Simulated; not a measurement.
## Mg36O35 (V_O): charge-transition level (+1/0) of V_O above the valence top against share of exact exchange, fitted and tested on a withheld row

System: Mg36O35 (V_O), 36 Mg and 35 O in the cell. Cell as run: a = 8.941, b = 8.941, c = 11.921 Å, angles 60.0, 60.0, 60.0°, 71 atoms. From the study “V_O in MgO (Fm-3m) against the share of exact exchange”.

Method: plane-wave PAW DFT; relaxations with PBEsol, then single points with PBE0 form with several shares of exact exchange, on supercells at fixed charge in a uniform background. Settings shared by all rows: PAW set soft 1. The atoms were held at the semilocal structure, so a distortion that exact exchange would bring is missing. Only the charges 0 and +1 were run, each from one start, so (+1/0) need not be a change between stable states. Left out, since run at other k-points: 0 (PBEsol). What this leaves open: sampling at the zone centre alone can move energies of charged and open-shell states by tenths of an eV or more in cells of this size; the images are only 8.9 Å apart; the structures are those of PBEsol; force components of up to 0.20 eV/Å remain in a run at the final settings.

One row a share; atoms held at the PBEsol structures; the zone centre alone.

Computed values, one withheld:

```tsv
share of exact exchange	charge-transition level (+1/0) of V_O above the valence top (eV)
0.1	2.908
0.2	?
0.25	3.876
0.3	4.203
0.4	4.860
```

Q: Fit the rows given and predict the charge-transition level (+1/0) of V_O above the valence top at share of exact exchange = 0.2.

**Law.** With the atoms held, the exchange term enters the Hamiltonian in proportion to its share α and the orbitals change little, so a charge-transition level of a localised state, formed from total energies and counted from the valence top, moves nearly on a straight line in α. In symbols, E = c0 + c1 α, with charge-transition level (+1/0) of V_O above the valence top in eV.

**Fit.** Least squares on 4 rows: the means are 0.2625 for α and 3.96175 for the value; the sums about the means are Sxx = 0.046875 and Sxy = 0.304863. So c1 = Sxy/Sxx = 6.50373 and c0 = 3.96175 − c1 × 0.2625 = 2.25452.

```tsv
share of exact exchange	α	computed	fit	computed − fit
0.1	0.1	2.908	2.9049	0.0031
0.25	0.25	3.876	3.8805	-0.0045
0.3	0.3	4.203	4.2056	-0.0026
0.4	0.4	4.860	4.8560	0.0040
```

The slope is 0.65 eV for each 0.1 of exact exchange.

**Prediction.** At share of exact exchange = 0.2, α = 0.2, so the law predicts 3.5553 eV. The computed value is 3.552 eV, 0.0033 below the prediction (0.1 % of it). The row lies between fitted rows, so this is an interpolation. The miss is about equal to the rms residual of the fit, 0.0036.

Wall times in the study that this comes from, which may hold more runs than are used here, on shared hosts:

| run | level | formula | atoms | charge | k-mesh | cutoff | hardware | runs | wall time |
| --- | --- | --- | --- | --- | --- | --- | --- | --- | --- |
| SCF, from a saved state | PBE0-type hybrid | Mg36O35 | 71 | 0 | 1×1×1 | 420 eV | 1 × NVIDIA GB200 (shared by up to 2 runs) with 32 threads of Arm Neoverse V2 | 3 | 5 to 6.2 s each |
| SCF and fields at the nuclei, from a saved state | PBE0-type hybrid, spin-polarised | Mg36O35 | 71 | +1 | 1×1×1 | 420 eV | 1 × NVIDIA GB200 (shared by up to 2 runs) with 32 threads of Arm Neoverse V2 | 3 | 11 to 13 s each |
| SCF and bands | PBE0-type hybrid | MgO | 2 | 0 | 3×3×4 | 420 eV | 1 × NVIDIA GB200 (shared by up to 2 runs) with 32 threads of Arm Neoverse V2 | 3 | 7.2 to 9.5 s each |
| place-levels (post-processing) | PBE0-type hybrid | Mg36O35 | 71 | 0 | – | – | 32 threads of Arm Neoverse V2 | 1 | 0.13 s |

Each time is that of one step. Some steps read the files of earlier runs, which need not all be listed here.

[Logs are printed without paths, hosts, clocks, repeated set-up lines and the standing remarks that a program may print on its own settings, such as how far it seeks lower states.]

[Hosts, paths, dates, database ids (printed as entryN), source tags and the programs' standing remarks are cut or masked in the printed files.]
